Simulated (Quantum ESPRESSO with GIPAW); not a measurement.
# BPO4: how strain moves the 31P line

GIPAW runs (PBEsol, plane-wave PAW from pslibrary 1.0.0 recipes, cutoffs 55 and 330 Ry, one 6×6×6 mesh for all shielding runs; Quantum ESPRESSO with GIPAW, a patched development version; no spin-orbit coupling, no macroscopic shape term) on BPO4, space group I-4 before straining. The cell below is strained equally along all axes, and the atoms are relaxed in pw.x at each strain, zero included.

```
CELL_PARAMETERS angstrom
-2.16600 2.16600 3.32000
2.16600 -2.16600 3.32000
2.16600 2.16600 -3.32000
ATOMIC_POSITIONS crystal
P 0.00000 0.00000 0.00000
O 0.01806 0.61317 0.88547
O 0.86742 0.98194 0.59511
O 0.72770 0.13258 0.11453
O 0.38683 0.27230 0.40489
B 0.75000 0.25000 0.50000
```

The cell is an entry of the Crystallography Open Database; it need not be the form that is stable at ambient conditions.

The bonds are those of P (atom 1; PO4, Q4(4B)). One row is withheld.

```csv
strain (%),mean bond (Å),σ_iso P (ppm),σ_iso O (ppm),σ_iso B (ppm),span P (ppm)
-2,1.5377,296.59,158.80,89.17,18.7
-1.5,1.5385,?,?,?,?
-1,1.5392,299.95,159.31,89.50,16.4
0,1.5407,303.50,159.64,89.83,14.4
+0.5,1.5413,305.60,159.86,90.04,13.4
+1,1.5419,307.66,159.98,90.24,12.4
+2,1.5433,311.98,160.12,90.66,10.7
```

**Task.** Fit σ_iso of P against strain, judge whether a straight line is enough, and predict the withheld row at -1.5 %.

1. With n = 6: Σx = 0.500, Σy = 1825.28, Σx² = 10.2500, Σxy = 191.290.

2. Slope b = (nΣxy − ΣxΣy)/(nΣx² − (Σx)²) = 3.84 ppm per %, intercept a = (Σy − bΣx)/n = 303.89 ppm.

3. Residuals (run less line), in the order of the table: +0.37, -0.11, -0.39, -0.21, -0.07, +0.41 ppm. They bend in one sense; the largest is 2.7 % of the range of σ, so a quadratic term is needed: σ = 303.59 + 3.851 x + 0.176 x², with residuals of 0.09 ppm or less.

4. At -1.5 % (inside the fitted range) the line gives 298.14 ppm and the parabola 298.21 ppm.

5. The run gives:

```csv
strain (%),mean bond (Å),σ_iso P (ppm),σ_iso O (ppm),σ_iso B (ppm),span P (ppm)
-1.5,1.5385,298.22,159.07,89.33,17.5
```

Prediction less run: the line misses by -0.08 ppm, the parabola by -0.01 ppm. By the parabola, a strain of +1 % changes σ of P by +4.03 ppm and one of −1 % by -3.68 ppm; the mean slope is +3.84 ppm per %, or 27 ppm for 0.01 Å of mean bond length. The shift moves the opposite way, scaled by the slope of a reference line. Over the table σ of O goes from 158.80 to 160.12 ppm. Over the table σ of B goes from 89.17 to 90.66 ppm. Zero strain is the database's lattice with relaxed atoms, not this functional's rest cell, and neither cutoff nor mesh was tested for the slopes. The omitted shape term, common to all sites, changes with strain too. This build of gipaw.x prints that it is not audited and that its numbers are no references by themselves. The relaxations ran on cheaper settings and stop at small residual forces, which adds noise that small residuals can't be told from. pw.x warned of eigenvalues not converged in some cycles of these runs, which then met the threshold.

Wall times in the study that this comes from, which may hold more runs than are used here (PBEsol, BPO4, 6 atoms), all on 4 MPI ranks of Arm Neoverse V2, shared host:

| program | run | k-mesh | cutoff | runs | wall time |
| --- | --- | --- | --- | --- | --- |
| Quantum ESPRESSO's pw.x | SCF | 6×6×6 | 55 Ry | 8 | 34 to 79 s each |
| Quantum ESPRESSO's pw.x | relaxation of atoms | 5×5×5 | 50 Ry | 1 | 98 s |
| Quantum ESPRESSO's gipaw.x | NMR shieldings | 6×6×6 | 55 Ry | 7 | 3.4 to 5.5 min each |
| Quantum ESPRESSO's pw.x | relaxation of atoms | 6×6×6 | 50 Ry | 6 | 93 s to 2.2 min each |

Each time is that of one step. Some steps read the files of earlier runs, which need not all be listed here.

[Banner, clock, file and message-heading lines were taken out of the pw.x and gipaw.x logs.]

[Logs are printed without paths, hosts, clocks, repeated set-up lines and the standing remarks that a program may print on its own settings, such as how far it seeks lower states.]

[Hosts, paths, dates, database ids (printed as entryN), source tags and the programs' standing remarks are cut or masked in the printed files.]

[This study's Quantum ESPRESSO runs used a patched development version (8.0dev).]
